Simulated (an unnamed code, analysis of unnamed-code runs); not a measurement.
## monolayer MgBr2 with F_Br-Bi_Mg

We look for the structure, spin, formation energy and gap states of neutral F_Br-Bi_Mg in monolayer MgBr2. Model: a cell of 27 host atoms with 1 Br and 1 Mg taken out and 1 F and 1 Bi put in.

Program: the unnamed code. Level of theory: plane-wave PAW DFT, PBE; supercells relaxed in a periodic cell with vacuum, the primitive cell and the final single points with the Coulomb interaction cut along the normal. Results are calculated unless marked as measured.

This is a report of a sequence of runs, with most program output left out.

The database entry behind the starting cell has ideal inner coordinates that were not refined, so it need not match the best structure at ambient conditions.

### 1. The starting structure

The cell holds 27 atoms: 8 Mg, 17 Br, 1 F and 1 Bi. Its edges and angles: a = 11.641 Å, b = 11.641 Å, c = 33.000 Å, α = 90.0°, β = 90.0°, γ = 120.0°. It derives from MgBr2 (MgBr2 monolayer (from P-3m1)), repeated 3×3×1. Vacuum lies along c. Nearest the centre at fractional (0.667, 0.500, 0.476): F15 at 1.33 Å, Bi22 at 1.37 Å, Br23 at 3.00 Å, Br26 at 3.00 Å, Br24 at 3.05 Å, Br27 at 3.05 Å, Mg10 at 3.07 Å, Mg13 at 3.07 Å.

Coordinates:

```xyz
27
Lattice="11.6413 0.0000 0.0000 -5.8206 10.0817 0.0000 0.0000 0.0000 33.0000" Properties=species:S:1:pos:R:3
Mg    0.0000    2.2404   16.5000
Br    0.0000    0.0000   18.0081
Br    1.9402    1.1202   14.9919
Mg   -1.9402    5.6009   16.5000
Br   -1.9402    3.3606   18.0081
Br    0.0000    4.4807   14.9919
Mg   -3.8804    8.9615   16.5000
Br   -3.8804    6.7211   18.0081
Br   -1.9402    7.8413   14.9919
Mg    3.8804    2.2404   16.5000
Br    3.8804    0.0000   18.0081
Br    5.8206    1.1202   14.9919
Mg    1.9402    5.6009   16.5000
Br    1.9402    3.3606   18.0081
F     3.8804    4.4807   14.9919
Mg    0.0000    8.9615   16.5000
Br    0.0000    6.7211   18.0081
Br    1.9402    7.8413   14.9919
Mg    7.7609    2.2404   16.5000
Br    7.7609    0.0000   18.0081
Br    9.7011    1.1202   14.9919
Bi    5.8206    5.6009   16.5000
Br    5.8206    3.3606   18.0081
Br    7.7609    4.4807   14.9919
Mg    3.8804    8.9615   16.5000
Br    3.8804    6.7211   18.0081
Br    5.8206    7.8413   14.9919
```

The cell's shortest repeat is 11.6 Å.

### 2. The perfect sheet

One layer is cut from the bulk crystal and relaxed, atoms and in-plane cell, with the Coulomb interaction cut along the normal so that the layer doesn't feel its images.

Contents of cell/input.yaml:

```yaml
crystal:
  lattice:
    - [3.81, 0.0, 0.0]
    - [-1.905, 3.299557, 0.0]
    - [0.0, 0.0, 27.13]
  atoms:
    - { symbol: Mg, position: [0.3333333, 0.6666667, 0.5] }
    - { symbol: Br, position: [0.0, 0.0, 0.5576852] }
    - { symbol: Br, position: [0.6666667, 0.3333333, 0.4423148] }
  periodic: [true, true, false]
basis:
  ecutwfc: 420
  xc_grid: 2
hamiltonian:
  xc: pbe
kpoints:
  mp_grid: { grid: [10, 10, 1] }
scf:
  occupations: { method: fermi_dirac, width: 0.02 }
  max_iter: 80
relax:
  f_tol: 0.005
  max_steps: 60
  cell: {}
output:
  forces: true
checkpoint:
  write: "../cell.run"
  compress: false
  write_wavefunctions: false
  write_every: 100000
```

On the command line:

```
$ dft run input.yaml --threads 4 --pin off --max-ram 9420MiB --backend cpu --events-out ev --progress --plain --runs-dir out
```

Run time: 9.8 s. Hardware: 4 threads of Arm Neoverse V1, shared host; peak memory 0.61 GiB; 32 s of CPU time.

The in-plane vectors went from 3.810 and 3.810 Å, as in the bulk, to 3.880 and 3.880 Å; the layer is 3.02 Å thick between its outer atoms.

### 3. Does the sheet stay flat and symmetric?

The defect-free supercell is relaxed from atoms displaced by 0.08 Å at random. A buckling or a charge-density wave of the sheet itself would otherwise be counted to the defect.

Contents of pristine.relax/input.yaml:

```yaml
crystal:
  lattice:
    - [11.6412933903, 0.0, 0.0]
    - [-5.8206466952, 10.0816558089, 0.0]
    - [0.0, 0.0, 15.0]
  atoms:
    - { symbol: Mg, position: [0.1111111111, 0.2222222222, 0.5] }
    - { symbol: Br, position: [0.0, 0.0, 0.6005422837] }
    - { symbol: Br, position: [0.2222222222, 0.1111111111, 0.3994577163] }
    - { symbol: Mg, position: [0.1111111111, 0.5555555556, 0.5] }
[... 17 atom lines left out ...]
    - { symbol: Mg, position: [0.7777777778, 0.5555555556, 0.5] }
    - { symbol: Br, position: [0.6666666667, 0.3333333333, 0.6005422837] }
    - { symbol: Br, position: [0.8888888889, 0.4444444444, 0.3994577163] }
    - { symbol: Mg, position: [0.7777777778, 0.8888888889, 0.5] }
    - { symbol: Br, position: [0.6666666667, 0.6666666667, 0.6005422837] }
    - { symbol: Br, position: [0.8888888889, 0.7777777778, 0.3994577163] }
basis:
  ecutwfc: 420
  xc_grid: 2
hamiltonian:
  xc: pbe
kpoints:
  mp_grid: { grid: [2, 2, 1] }
scf:
  occupations: { method: fermi_dirac, width: 0.01 }
  max_iter: 80
output:
  forces: true
relax:
  f_tol: 0.015
  max_steps: 100
  random_displacement: { amplitude: 0.08, seed: 10008 }
```

It took 59 s on 4 threads; peak memory 4.1 GiB.

A first try of the k-points missed the dense mesh's energy by 27 meV an atom, so the mesh was refined. At a 2×2×1 Γ-centred mesh the symmetric supercell lies within 1 meV an atom of the primitive cell's dense mesh.

It returns to the energy of the symmetric cell, so the symmetric sheet is kept as the host.

### 4. Band edges against the vacuum level

With the interaction cut along the normal, the potential far from the sheet is the zero of energy, so band edges and defect states of different cells share one scale, as long as a cell has no dipole along the normal.

Contents of host/input.yaml:

```yaml
crystal:
  lattice:
    - [3.8804311301, 0.0, 0.0]
    - [-1.9402155651, 3.3605519363, 0.0]
    - [0.0, 0.0, 33.0]
  atoms:
    - { symbol: Mg, position: [0.3333333333, 0.6666666667, 0.5] }
    - { symbol: Br, position: [0.0, 0.0, 0.5457010381] }
    - { symbol: Br, position: [0.6666666667, 0.3333333333, 0.4542989619] }
  periodic: [true, true, false]
basis:
  ecutwfc: 420
  xc_grid: 2
hamiltonian:
  xc: pbe
kpoints:
  mp_grid: { grid: [6, 6, 1] }
  band_path: { path: [VBM, CBM], npoints: 1 }
scf:
  occupations: { method: fixed }
  max_iter: 80
output:
  forces: true
  eigenvalues: true
  write_potential: true
  volumetric_format: npy
```

Run time: 2.6 s. Hardware: 4 threads; peak memory 0.57 GiB.

The band edges were searched for over the zone, on the density of this mesh. The valence top lies 7.42 eV and the conduction bottom 2.65 eV below the vacuum level: a gap of 4.77 eV.

### 5. Relaxing the neutral defect

Atoms start from random displacements, so no symmetry is imposed. The relaxation runs in a plain periodic cell, 17 Å high against 33 Å with the cut-off, with 14 Å between the perfect sheet and its image; that is cheaper, but a defect with a dipole feels the field of its images there. The electron count is odd, and the moment is held at 1 μB.

Contents of q0_M1.relax/input.yaml:

```yaml
crystal:
  lattice:
    - [11.64129339, 0.0, 0.0]
    - [-5.8206467, 10.08165581, 0.0]
    - [0.0, 0.0, 17.0]
  atoms:
    - { symbol: Mg, position: [0.11111111, 0.22222222, 0.5] }
    - { symbol: Br, position: [0.0, 0.0, 0.58871378] }
    - { symbol: Br, position: [0.22222222, 0.11111111, 0.41128622] }
    - { symbol: Mg, position: [0.11111111, 0.55555556, 0.5] }
    - { symbol: Br, position: [0.0, 0.33333333, 0.58871378] }
    - { symbol: Br, position: [0.22222222, 0.44444444, 0.41128622] }
    - { symbol: Mg, position: [0.11111111, 0.88888889, 0.5] }
    - { symbol: Br, position: [0.0, 0.66666667, 0.58871378] }
[... 15 atom lines left out ...]
    - { symbol: Br, position: [0.88888889, 0.44444444, 0.41128622] }
    - { symbol: Mg, position: [0.77777778, 0.88888889, 0.5] }
    - { symbol: Br, position: [0.66666667, 0.66666667, 0.58871378] }
    - { symbol: Br, position: [0.88888889, 0.77777778, 0.41128622] }
basis:
  ecutwfc: 420
  xc_grid: 2
hamiltonian:
  xc: pbe
kpoints:
  mp_grid: { grid: [2, 2, 1] }
magnetization:
  spin_polarized: true
  initial_magnetization: 1
  spin_locking: { lock_magnetization: hard }
scf:
  occupations: { method: fixed }
  max_iter: 80
output:
  forces: true
relax:
  f_tol: 0.02
  max_steps: 80
  random_displacement: { amplitude: 0.03, seed: 9958 }
```

Run time: 6.2 min. Hardware: 4 threads; peak memory 5.3 GiB.

In the next tables energies count from the displaced start, and moves from the positions in the input.

Relaxation path:

```csv
step,energy less that of the first step (eV),largest force component (eV/Å)
1,0.0000,2.3595
2,-1.5508,1.1560
3,-2.0878,1.1786
4,-2.5099,0.9331
5,-2.8077,0.3047
6,-2.9390,0.2203
7,-2.9724,0.1192
8,-2.9902,0.0890
9,-2.9925,0.1050
10,-2.9955,0.0413
11,-2.9965,0.0181
```

The atoms that moved most (Å, from the sites as typed, ahead of the random displacement, the mean shift of all atoms taken out):

```csv
atom,dx,dy,dz,length
F15,-0.569,-0.329,0.848,1.073
Bi22,-0.079,-0.046,-0.529,0.537
Br24,0.287,-0.071,-0.230,0.375
Br27,0.082,0.284,-0.230,0.375
Br14,-0.190,-0.110,0.282,0.357
Br8,0.260,0.150,0.055,0.305
Mg10,-0.168,0.135,0.080,0.230
Mg13,0.033,-0.213,0.080,0.230
```

The relaxed structure:

```xyz
27
Lattice="11.6413 0.0000 0.0000 -5.8206 10.0817 0.0000 0.0000 0.0000 17.0000" Properties=species:S:1:pos:R:3
Mg   -0.0260    2.2228    8.5925
Br   -0.0326   -0.0776    9.9866
Br    1.9299    1.1730    7.0444
Mg   -1.8475    5.6665    8.5483
Br   -2.0213    3.3672    9.9866
Br    0.0429    4.4415    7.0443
Mg   -3.7751    9.0051    8.5481
Br   -3.6175    6.8704   10.0644
Br   -1.8783    7.8745    6.9518
Mg    3.7158    2.3745    8.5819
Br    3.9554    0.0763    9.9940
Br    5.7808    1.2150    6.9600
Mg    1.9764    5.3873    8.5817
Br    1.7532    3.2499   10.2917
F     3.3144    4.1513    7.8415
Mg    0.0402    8.9821    8.4307
Br    0.1060    6.7439    9.9937
Br    2.0045    7.7557    6.9598
Mg    7.7660    2.2036    8.4291
Br    7.7697    0.0025    9.9582
Br    9.7163    1.1265    6.9581
Bi    5.7452    5.5547    7.9728
Br    5.8321    3.3446    9.9348
Br    8.0516    4.4092    6.7634
Mg    3.8533    8.9803    8.4288
Br    3.8749    6.7351    9.9344
Br    5.9063    8.1248    6.7634
```

The atoms nearest to the centre after the run:

```csv
atom,distance (Å)
Bi22,1.063
F15,1.779
Br26,2.956
Br23,2.959
Mg13,3.021
Mg10,3.024
Br27,3.396
Br24,3.399
```

With the common shift of the atoms taken out, the largest displacement is 1.07 Å, and the sheet with its defect is 0.51 Å thicker than the perfect one.

### 6. Energies and states on the vacuum scale

Single points with the cut-off give energies without the images along the normal, and levels against the vacuum; the images in the plane remain.

The cell differs from the one that the last finished run ended in (c 17.000 → 33.000 Å).

Contents of q0_M1.point.pbe/input.yaml:

```yaml
crystal:
  lattice:
    - [11.64129339, 0.0, 0.0]
    - [-5.8206467, 10.08165581, 0.0]
    - [0.0, 0.0, 33.0]
  atoms:
    - { symbol: Mg, position: [0.10800577, 0.22048141, 0.50280276] }
    - { symbol: Br, position: [-0.00664835, -0.00770192, 0.54504779] }
[... 7 atom lines left out ...]
    - { symbol: Mg, position: [0.43695425, 0.23553073, 0.50248297] }
[... 2 atom lines left out ...]
    - { symbol: Mg, position: [0.4369536, 0.53436409, 0.50247629] }
[... 1 atom line left out ...]
    - { symbol: F, position: [0.49059963, 0.41177202, 0.48004419] }
[... 6 atom lines left out ...]
    - { symbol: Bi, position: [0.76899825, 0.5509664, 0.48402378] }
    - { symbol: Br, position: [0.66685842, 0.33175388, 0.54347769] }
[... 2 atom lines left out ...]
    - { symbol: Br, position: [0.66688614, 0.66805421, 0.54346584] }
    - { symbol: Br, position: [0.91030795, 0.80589642, 0.44737563] }
  periodic: [true, true, false]
basis:
  ecutwfc: 420
  xc_grid: 2
hamiltonian:
  xc: pbe
kpoints:
  mp_grid: { grid: [2, 2, 1] }
magnetization:
  spin_polarized: true
  initial_magnetization: 1
  spin_locking: { lock_magnetization: hard }
scf:
  occupations: { method: fixed }
  max_iter: 80
output:
  forces: true
  eigenvalues: true
  eigenstates: { localisation: true }
  populations: true
  band_densities: [{ bands: [v1, v1] }, { bands: [c1, c1] }]
  write_density: true
  write_potential: true
  volumetric_format: npy
checkpoint:
  write: "../q0_M1.point.pbe.run"
  compress: false
  write_wavefunctions: false
  write_every: 100000
```

Elapsed: 3.6 min, on 4 threads; peak memory 7.9 GiB.

With the cut-off the largest force on the relaxed structure is 0.030 eV/Å, so the structure stays at rest.

From eigenstates.tsv, first k-point; energies on the run's zero. The participation number counts the atoms that a state is spread over, of 27; bands count from 0.

```csv
spin,band,energy (eV),occupation,participation,largest share on,share
down,104,-7.582,1.00,13.3,Br14,0.11
down,105,-7.575,1.00,9.7,Br14,0.24
down,106,-7.552,1.00,8.9,Br12,0.20
down,107,-7.526,1.00,15.5,Br21,0.10
down,108,-7.377,1.00,11.2,Br14,0.18
down,109,-7.235,1.00,5.7,Br8,0.37
down,110,-4.085,0.00,2.5,Bi22,0.61
down,111,-3.123,0.00,3.5,Bi22,0.50
down,112,-3.112,0.00,3.4,Bi22,0.50
down,113,-2.527,0.00,25.4,Mg16,0.06
down,114,-1.602,0.00,13.1,Mg19,0.16
up,105,-7.582,1.00,9.4,Br14,0.25
up,106,-7.556,1.00,8.7,Br18,0.21
up,107,-7.548,1.00,15.5,Br21,0.11
up,108,-7.382,1.00,10.9,Br14,0.19
up,109,-7.283,1.00,7.6,Br8,0.29
up,110,-4.918,1.00,2.6,Bi22,0.60
up,111,-3.371,0.00,3.4,Bi22,0.50
up,112,-3.347,0.00,3.5,Bi22,0.50
up,113,-2.536,0.00,25.4,Mg16,0.06
up,114,-1.604,0.00,13.2,Mg19,0.16
up,115,-1.557,0.00,9.8,Mg16,0.22
```

Under PBE at the first k-point of a 2×2×1 Γ-centred mesh, the highest filled state is spin up, spread over 3 of 27 atoms, and the lowest empty one, 0.83 eV above it, is spin down, spread over 3 of 27 atoms.

Valence electrons by atom (Löwdin), nearest atoms first, with the excess over far atoms of the same element, which can also hold differences between inequivalent host sites (the log counts sites from 0):

```csv
atom,distance from the centre (Å),electrons,excess
Bi22,1.06,14.414,-
F15,1.78,7.763,-
Br26,2.96,7.456,-0.154
Br23,2.96,7.456,-0.154
Mg13,3.02,8.534,-0.057
Mg10,3.02,8.534,-0.057
Br27,3.40,7.415,-0.195
Br24,3.40,7.415,-0.195
```

The largest moments in the atoms' spheres: Bi22 0.32, Br8 0.07, F15 0.02, Br26 0.01, Br23 0.01, Br24 0.01 μB.

Spin density in the cb plane at fractional x = 0.667, through the centre, with atoms of Br within 0.45 Å of it.

Ten even steps from '0' (-0.32 × 1e-2 e/Å³) to '9' (9.80 × 1e-2 e/Å³), each cell a mean:
```
00000000000000000000000000000000000000000000
00000000000000000000000000000000000000000000
00000000000000000000000000000000000000000000
00000000000000000000000000000000000000000000
00000000000000000000000000000000000000000000
00000000000000000000000000000000000000000000
00000000000000000000000000000000000000000000
00000000000000000000000000000000000000000000
00000000000000000000111000000000000000000000
00000000000000000011232100000000000000000000
00000000000000000013565310000000000000000000
00000000000000000124798410000000000000000000
00000000000000000124797410000000000000000000
00000000000000000012454210000000000000000000
00000000000000000001122100000000000000000000
00000000000000000000000000000000000000000000
00000000000000000000000000000000000000000000
00000000000000000000000000000000000000000000
00000000000000000000000000000000000000000000
00000000000000000000000000000000000000000000
00000000000000000000000000000000000000000000
00000000000000000000000000000000000000000000
00000000000000000000000000000000000000000000
00000000000000000000000000000000000000000000
```
Columns run along c (16.0 Å, from fractional 0.23 to 0.72 of the cell), rows up along b (11.6 Å). Atoms in or near the plane, at fractional coordinates: Br at (0.54, 0.00), Br at (0.54, 0.33), Br at (0.54, 0.67).

Valence density in the cb plane at fractional x = 0.667, through the centre, with atoms of Br within 0.45 Å of it. It is the smooth field of the valence electrons, not physical close to the nuclei.

Ten steps, logarithmic in the rise over the least value, from '0' (0.0 e/Å³) to '9' (1.1 e/Å³), each cell a mean:
```
00000000000000000112223357999998531000000000
00000000000000001233444446799986420000000000
00000000000000002346665545566654210000000000
00000000000000012467777654444332100000000000
00000000000000012467777554455432100000000000
00000000000000002356665545678765310000000000
00000000000000001234444456899997421000000000
00000000000000000112223357997998531000000000
00000000000000000011223457999998521000000000
00000000000000000012345556799986420000000000
00000000000000000123567766666653210000000000
00000000000000000124678876544322100000000000
00000000000000000124578876544432100000000000
00000000000000000123456666678764310000000000
00000000000000000012334457899997421000000000
00000000000000000011223357997998531000000000
00000000000000000122333357999998521000000000
00000000000000001234554456899986420000000000
00000000000000012456776545567654210000000000
00000000000000012467877654444332100000000000
00000000000000012456776544455432100000000000
00000000000000001345555445678765310000000000
00000000000000000123333356899997521000000000
00000000000000000112222357997998531000000000
```
Columns run along c (16.0 Å, from fractional 0.23 to 0.72 of the cell), rows up along b (11.6 Å). Atoms in or near the plane, at fractional coordinates: Br at (0.54, 0.00), Br at (0.54, 0.33), Br at (0.54, 0.67).

Electrostatic potential energy in the cb plane at fractional x = 0.667, through the centre, with atoms of Br within 0.45 Å of it. With pseudopotentials it is smooth inside the atoms' cores, unlike the true potential.

Ten even steps from '0' (-39 eV) to '9' (0 eV), each cell a mean:
```
99999999999999999999999998400017999999999999
99999999999999999999999988753468999999999999
99999999999999999999888888888999999999999999
99999999999999999998888777899999999999999999
99999999999999999998888888899999999999999999
99999999999999999999888888887789999999999999
99999999999999999999999998610148999999999999
99999999999999999999999998200007999999999999
99999999999999999999999998400027999999999999
99999999999999999999988888753479999999999999
99999999999999999999887678888999999999999999
99999999999999999999875567899999999999999999
99999999999999999999876567899999999999999999
99999999999999999999987788887889999999999999
99999999999999999999998888621158999999999999
99999999999999999999999998200017999999999999
99999999999999999999999998300017999999999999
99999999999999999999999998742368999999999999
99999999999999999998888888888899999999999999
99999999999999999998888878899999999999999999
99999999999999999998888878899999999999999999
99999999999999999999998888887889999999999999
99999999999999999999999998620148999999999999
99999999999999999999999998300006999999999999
```
Columns run along c (16.0 Å, from fractional 0.23 to 0.72 of the cell; values clipped at the 3rd and 97th percentile), rows up along b (11.6 Å). Atoms in or near the plane, at fractional coordinates: Br at (0.54, 0.00), Br at (0.54, 0.33), Br at (0.54, 0.67).

Formation energy from total energies, with Br (solid Br2 (Cmce)), F (F2 molecule), Mg (hcp) and Bi (A7 rhombohedral) as references:

```csv
total moment (μB),formation energy (eV)
1,1.25
```

At the limits that the elements set: -3.27 eV (Br-rich) and -1.01 eV (Mg-rich); other compounds of these elements are not counted.

Levels in the gap that spread over about a quarter of the atoms at most (wider ones, and those within about 0.1 eV of an edge, are left out):

```csv
spin,occupation,above the perfect sheet's valence top (eV),atoms it spreads over
down,1.00,0.18,5.7
down,0.00,3.33,2.5
down,0.00,4.29,3.5
down,0.00,4.30,3.4
up,1.00,0.13,7.6
up,1.00,2.50,2.6
up,0.00,4.04,3.4
up,0.00,4.07,3.5
```

### 7. Outcome

```
valence top of the perfect sheet below vacuum                               : 7.42 eV
gap of the perfect sheet (PBE)                                              : 4.77 eV
largest displacement, common shift taken out                                : 1.07 Å
atoms nearest to the centre                                                 : Bi 1.06, F 1.78, Br 2.96, Br 2.96, Mg 3.02, Mg 3.02 Å
formation energy, elements as references (PBE)                              : 1.25 eV
moment of the lowest state among those obtained                             : 1 μB
levels over 0.1 eV inside the gap, on about a quarter of the atoms or fewer : 8
```

In words: Under PBE the neutral defect costs 1.25 eV against the perfect sheet and the elements' reference phases, with the moment held at 1 μB, the only one obtained. 8 localised Kohn–Sham levels lie inside the gap, counting those on about a quarter of the atoms or fewer and clear of the band edges; the highest filled one is 2.50 eV above the valence top; the lowest empty one is 1.44 eV below the conduction bottom. Not obtained: single point, charge 0, PBE0 at 1 μB (time limit). Keep in mind: the images lie 11.6 Å apart in the plane; semilocal functionals make the gap too small and spread bound carriers; Kohn–Sham levels are not transition levels, and excitons, strong in sheets, are left out; spin–orbit coupling, which matters for the heavy atoms here, is left out; the binding of the gas molecule that sets a chemical potential is uncorrected; a free-standing sheet, no substrate.

[Logs are printed without paths, hosts, clocks, repeated set-up lines and the standing remarks that a program may print on its own settings, such as how far it seeks lower states.]

[Hosts, paths, dates, database ids (printed as entryN), source tags and the programs' standing remarks are cut or masked in the printed files.]

[Maps of the electrostatic potential energy from the unnamed code leave out the sawtooth potential of an applied field or a dipole correction, so their vacuum need not be flat.]
